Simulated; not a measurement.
## Where Zr_C puts its levels in the gap of C (Fd-3m)

Wanted: the transition levels of a substitutional impurity in C (Fd-3m), from a cell of 128 host atoms with 1 C taken out and 1 Zr put in.

Program: an electronic-structure code. Level of theory: place-levels on PBEsol runs: charge-transition levels and formation energies with image-charge correction and potential alignment at the atomic sites; PAW set soft_1. Results are calculated unless marked as measured.

The experiments to compare with:

“Enhanced Electron Emission Performance and Air‐Surface Stability in ScO‐Terminated Diamond for Thermionic Energy Converters” (2024, pmc:11600692) quotes from earlier work for C, diamond (bulk crystal): band gap (experimental band gap used as input) 5.47 eV [Literature experimental gap used as input, no source or temperature given; indirect gap …].

Most raw output is cut from this account.

## (1) The structure

The cell holds 128 atoms: 127 C and 1 Zr. Its edges and angles: a = 10.052 Å, b = 10.052 Å, c = 10.052 Å, α = 60.0°, β = 60.0°, γ = 60.0°. It derives from C (space group Fd-3m). Nearest the centre at fractional (0.500, 0.500, 0.500): Zr85 at 0.00 Å, C86 at 1.54 Å, C54 at 1.54 Å, C78 at 1.54 Å, C84 at 1.54 Å, C53 at 2.51 Å, C55 at 2.51 Å, C83 at 2.51 Å.

Known beforehand: the electronic dielectric constant, 5.87, and the static one, 5.87, from a response run on this crystal (DFPT, PBEsol) at that run's own cell.

The cell's shortest repeat is 10.1 Å.

## (2) The runs of each charge state

A transition level is the Fermi level at which two charge states cost the same, so each charge needs its own total energy, at its own relaxed structure.

Random displacements of about 0.05 Å break the site symmetry at the start, so that the relaxation can reach a distorted minimum if there is one. Forces are taken at one point at (¼, ¼, ¼). The cell holds 1 electron more than the neutral one, with a uniform background that keeps it neutral on the whole. The electron count is odd, so at least one spin is unpaired; this run locks the moment at 1 μB.

The sampling was tested on the host first: at the k-points planned (1x1x1 shifted 0.25 0.25 0.25) its energy lies 0.034 eV an atom from the dense-mesh value, so the final energies take a denser sampling.

One state's input; the others differ in charge, spin, start and seed, and in occupations where the table says so.

File qm1_M1.relax/input.yaml:

```yaml
crystal:
  lattice:
    - [0.0, 7.10752372, 7.10752372]
    - [7.10752372, 0.0, 7.10752372]
    - [7.10752372, 7.10752372, 0.0]
  atoms:
    - { symbol: C, position: [0.0, 0.0, 0.0] }
    - { symbol: C, position: [0.0625, 0.0625, 0.0625] }
[... 50 atom lines left out ...]
    - { symbol: C, position: [0.25, 0.5, 0.5] }
    - { symbol: C, position: [0.3125, 0.5625, 0.5625] }
    - { symbol: C, position: [0.25, 0.5, 0.75] }
    - { symbol: C, position: [0.3125, 0.5625, 0.8125] }
[... 4 atom lines left out ...]
    - { symbol: C, position: [0.25, 0.75, 0.5] }
[... 15 atom lines left out ...]
    - { symbol: C, position: [0.5, 0.25, 0.5] }
    - { symbol: C, position: [0.5625, 0.3125, 0.5625] }
    - { symbol: C, position: [0.5, 0.25, 0.75] }
    - { symbol: C, position: [0.5625, 0.3125, 0.8125] }
[... 2 atom lines left out ...]
    - { symbol: C, position: [0.5, 0.5, 0.25] }
    - { symbol: C, position: [0.5625, 0.5625, 0.3125] }
    - { symbol: Zr, position: [0.5, 0.5, 0.5] }
    - { symbol: C, position: [0.5625, 0.5625, 0.5625] }
    - { symbol: C, position: [0.5, 0.5, 0.75] }
[... 3 atom lines left out ...]
    - { symbol: C, position: [0.5, 0.75, 0.25] }
    - { symbol: C, position: [0.5625, 0.8125, 0.3125] }
    - { symbol: C, position: [0.5, 0.75, 0.5] }
[... 15 atom lines left out ...]
    - { symbol: C, position: [0.75, 0.25, 0.5] }
[... 5 atom lines left out ...]
    - { symbol: C, position: [0.75, 0.5, 0.25] }
[... 1 atom line left out ...]
    - { symbol: C, position: [0.75, 0.5, 0.5] }
[... 10 atom lines left out ...]
    - { symbol: C, position: [0.8125, 0.8125, 0.8125] }
  host:
    repeats: [4, 4, 4]
    atoms:
      - { symbol: C, position: [0.0, 0.0, 0.0] }
      - { symbol: C, position: [0.25, 0.25, 0.25] }
total_charge: -1
basis:
  ecutwfc: 420
  xc_grid: 2
hamiltonian:
  xc: pbesol
  pseudopotentials: { kind: paw, paw: { folder: soft_1 }, xc_functional: pbe }
kpoints:
  mp_grid: { grid: [1, 1, 1], shift: [0.25, 0.25, 0.25] }
magnetization:
  spin_polarized: true
  initial_magnetization: 1
  spin_locking: { lock_magnetization: hard }
scf:
  occupations: { method: fixed }
  max_iter: 60
output:
  forces: true
  charged_corrections:
    epsilon: 5.87
    static_epsilon: 5.87
    defect_position: [0.5, 0.5, 0.5]
relax:
  f_tol: 0.02
  max_steps: 80
  random_displacement: { amplitude: 0.05, seed: 3239 }
checkpoint:
  write: "../qm1_M1.relax.run"
  compress: false
  write_wavefunctions: true
  write_every: 100000
```

Started as:

```bash
$ dft run input.yaml --threads 4 --pin off --max-ram 7536MiB --backend cpu --events-out ev --progress --plain --runs-dir out
```

Defect states can disperse in a cell of this size, so the energy is taken again at a 2×2×2 shifted mesh, on the relaxed structure.

The run of this state that the levels use, under PBEsol:

File qm1_M1.point/input.yaml:

```yaml
crystal:
  checkpoint: "../qm1_M1.relax.run"
  host: checkpoint
total_charge: -1
basis:
  ecutwfc: 420
  xc_grid: 2
hamiltonian:
  xc: pbesol
  pseudopotentials: { kind: paw, paw: { folder: soft_1 }, xc_functional: pbe }
kpoints:
  mp_grid: { grid: [2, 2, 2], shift: [0.5, 0.5, 0.5] }
magnetization:
  spin_polarized: true
  initial_magnetization: 1
  spin_locking: { lock_magnetization: hard }
scf:
  occupations: { method: fermi_dirac, width: 0.01 }
  max_iter: 60
output:
  forces: true
  eigenvalues: true
  charged_corrections:
    epsilon: 5.87
    static_epsilon: 5.87
    defect_position: [0.5, 0.5, 0.5]
  eigenstates: { localisation: true }
  populations: true
  efg: {}
  band_densities: [{ bands: [v1, v1] }, { bands: [c1, c1] }]
  write_density: true
  write_potential: true
  volumetric_format: npy
checkpoint:
  read: "../qm1_M1.relax.run"
  write: "../qm1_M1.point.run"
  compress: false
  write_wavefunctions: false
  write_every: 100000
```

Relaxations under PBEsol at one point at (¼, ¼, ¼); times on 4 threads of Arm Neoverse V2, shared host:

```csv
charge,moment (μB),occupations,outcome,steps,largest displacement against the far atoms (Å),time
−1,1,fixed,converged,9,0.41,3.7 min
0,0,fixed,converged,10,0.45,1.9 min
+1,1,fixed,converged,31,0.48,14 min
```

Single points under PBEsol at a 2×2×2 shifted mesh; times on 4 threads of Arm Neoverse V2, shared host:

```csv
charge,moment (μB),occupations,outcome,time
−1,1,fermi-dirac,converged,4.5 min
0,0,fermi-dirac,converged,1.8 min
+1,1,fermi-dirac,converged,3.5 min
```

Distances (Å) from Zr85 to the nearest atoms after relaxation with PBEsol:

```csv
charge,moment (μB),1.,2.,3.,4.,5.,6.
−1,1,C 1.92,C 1.92,C 1.92,C 1.95,C 2.52,C 2.53
0,0,C 1.88,C 1.88,C 1.88,C 2.11,C 2.24,C 2.24
+1,1,C 1.89,C 1.89,C 1.90,C 2.10,C 2.23,C 2.23
```

## (3) Placing the levels, PBEsol

A charged cell interacts with its images and the background, and its potential has another zero than the host's. place-levels removes the first by a point-charge model, screened by the static dielectric constant since the ions have relaxed around the charge, and the second by comparing potentials at atoms far from the defect.

The host is a run of the defect-free crystal in the same cutoffs, grids and k-points, so that basis and sampling errors cancel in part in the differences. The host is run in a cell of 2 atoms on a matching mesh. Its band edges are searched through the zone by a band path, so the gap is smaller than, or equal to, that on the mesh. Chemical potentials are energies per atom of C (diamond) and Zr (hcp), run with the same functional and cutoff. Carbon is taken as diamond, which semilocal functionals can put about 0.1 eV an atom over graphite.

File levels.point.yaml:

```yaml
host:
  run: host.point.run
states: [qm1_M1.point.run, q0.point.run, qp1_M1.point.run]
geometry_from:
  qm1_M1.point.run: qm1_M1.relax.run
  q0.point.run: q0.relax.run
  qp1_M1.point.run: qp1_M1.relax.run
  host.point.run: host.relax.run
chemical_potentials:
  C:
    energy: -246.668769
    dataset: "<sha256 of the dataset>"
  Zr:
    energy: -4128.657741
    dataset: "<sha256 of the dataset>"
epsilon: 5.87
static_epsilon: 5.87
vertical:
  - { from: qm1_M1.point.run, to: qm1_M1.point_neutral.run }
  - { from: qp1_M1.point.run, to: qp1_M1.point_neutral.run }
```

Started as:

```bash
$ dft place-levels levels.point.yaml -- --threads 4 --pin off --max-ram 7536MiB
```

Wall time 0.41 s (4 threads of Arm Neoverse V2, shared host).

Levels between the charges placed, in eV above the valence top:

```csv
,gap (eV),(+1/0),(0/−1)
PBEsol,4.02,0.20,4.02
```

Corrections by state:

```csv
charge,moment (μB),image terms and alignment (eV),band filling (eV),ε used,"over the lowest of its charge, as the program ranks them, band filling apart (eV)"
+1,1.0,0.711,-,5.87,0.000
0,0.0,0.000,-,-,0.000
−1,1.0,-0.031,-0.034,5.87,0.000
```

The charged structures listed were also run neutral, and place-levels reads from each pair, by the potential or the spins, how wide the charge is by which they differ; that can be the carrier of either run.

```csv
charge,rms radius (Å),spread where it is widest against the cell (Å),wide from (Å),reading
+1,2.6,1.58,1.42,wide
−1,2.1,1.22,1.42,narrow
```

The neutral runs of these pairs need not share the spin of the lowest neutral state, and very wide values only mean spread over the cell.

From the program's caveats on the states, each cut to its opening words:

- charge +1 (1 μB): it parts from the run at its places by a charge that spreads by about 1.6 Å along one vector (1.4 Å or more is wide), by its potential at epsilon 5.87, taken [...]
- charge 0: its alignment with the host at atomic sites is doubtful: the mean over the far sites moves by +0.0512 eV from their farther parts to their nearer, more than [...]
- charge −1 (1 μB): a band-filling correction moves a carrier to the host's band edge, which changes its energy by -0.034 eV
- charge −1 (1 μB): its alignment with the host at atomic sites is doubtful: the mean over the far sites moves by +0.0658 eV from their farther parts to their nearer, more than [...]

Chemical potentials of the elements' reference phases, run alike. Formation energies (elemental references), with the Fermi level at the valence top and at the conduction bottom (gap 4.02 eV):

```csv
charge,at valence top (eV),at conduction bottom (eV),correction included (eV)
+1,13.45,17.47,0.71
0,13.65,13.65,0.00
−1,17.67,13.65,-0.07
```

Fermi level (eV), lowest formation energy (eV) and a bar from the least value:
```
     0.00      13.45 
     0.37      13.65 ##############################
     0.73      13.65 ##############################
     1.10      13.65 ##############################
     1.46      13.65 ##############################
     1.83      13.65 ##############################
     2.19      13.65 ##############################
     2.56      13.65 ##############################
     2.92      13.65 ##############################
     3.29      13.65 ##############################
     3.65      13.65 ##############################
     4.02      13.65 ##############################
```

## (4) The same at the relaxations' own k-points

The relaxations' own energies give the levels at their sampling, for comparison.

File levels.relax_mesh.yaml:

```yaml
host:
  run: host.relax.run
states: [qm1_M1.relax.run, q0.relax.run, qp1_M1.relax.run]
chemical_potentials:
  C:
    energy: -246.668769
    dataset: "<sha256 of the dataset>"
  Zr:
    energy: -4128.657741
    dataset: "<sha256 of the dataset>"
```

Started as:

```bash
$ dft place-levels levels.relax_mesh.yaml -- --threads 4 --pin off --max-ram 7536MiB
```

Run time: 0.13 s. Hardware: 4 threads.

Levels between neighbouring charges, in eV above the valence top:

```csv
,gap (eV),(+1/0),(0/−1)
"one point at (¼, ¼, ¼)",4.01,0.12,4.08
a 2×2×2 shifted mesh,4.02,0.20,4.02
```

Going from one point at (¼, ¼, ¼) to a 2×2×2 shifted mesh moves the levels that carry no band-filling term by up to 0.08 eV and formation energies against the elements by up to 0.90 eV; band-filling terms, which differ between samplings, are in these energies.

## (5) What came out

| Item | Value |
| --- | --- |
| gap of the host | 4.02 eV (PBEsol) |
| level (plus 1/0) | 0.20 eV above the valence top |
| level (0/minus 1) | 4.02 eV above the valence top, at the conduction bottom (4.05 eV above the valence top without the band-filling term) |
| lowest of the charges placed, just above the valence top (0.02 eV) | +1 |
| lowest of the charges placed, just below the conduction bottom (0.02 eV) | 0 |
| lowest formation energy at mid-gap of the charges run, elemental references | 13.65 eV |

Of the charges placed (−1, 0 and +1), the lowest changes at 0.20 eV (+1/0) above the valence top, in a gap of 4.02 eV. (+1/0) lies nearer to a band edge than the share of the finite-size correction in it (0.71 eV), and that correction holds for a localised charge alone. Charges above +1 were not placed, so these runs say nothing of levels that involve them. States placed: +1 at 1 μB; 0 at 0 μB; −1 at 1 μB. Other spin states or structures, where not listed, weren't placed. The program finds carriers beyond a band edge of the host and adds a band-filling term at charge −1 (-0.03 eV); steps to such a charge show no bound level, and a defect level inside a band would be read the same way. Zr is taken at its element; compounds, which aren't counted here, bound the chemical potentials and would shift these formation energies. Going from one point at (¼, ¼, ¼) to a 2×2×2 shifted mesh moves the levels that carry no band-filling term by up to 0.08 eV and formation energies against the elements by up to 0.90 eV; band-filling terms, which differ between samplings, are in these energies. The program doubts the alignment of potentials for at least one state, a sign that the cell is small. Keep in mind: PBEsol makes the gap too small and tends to spread out bound carriers; force components of up to 0.47 eV/Å remain in a run at the final settings.

Comparison with the measured values:

| quantity | measured | PBEsol |
| --- | --- | --- |
| band gap (least gap of the host) (eV) | 5.47 | 4.02 (-1.45 eV) |

Measured values from pmc:11600692 (2024).

How well it matches: The band gap is off by -1.45 eV: a clear miss. Local and semilocal functionals usually give gaps below the measured ones. Zero-point and thermal motion shift the measured gap.

[Logs are printed without paths, hosts, clocks, repeated set-up lines and the standing remarks that a program may print on its own settings, such as how far it seeks lower states.]

[Hosts, paths, dates, database ids (printed as entryN), source tags and the programs' standing remarks are cut or masked in the printed files.]

[Where a table of states has a column of steps, it counts the stored structures, which are thinned; the runs took as many ionic steps or more.]

[A defect's name tells the site on which it was built; relaxed atoms can leave that site.]

[For some hosts the program warned that the k-mesh of the response run may be too coarse for force constants and the static dielectric constant; such warnings are not shown here.]
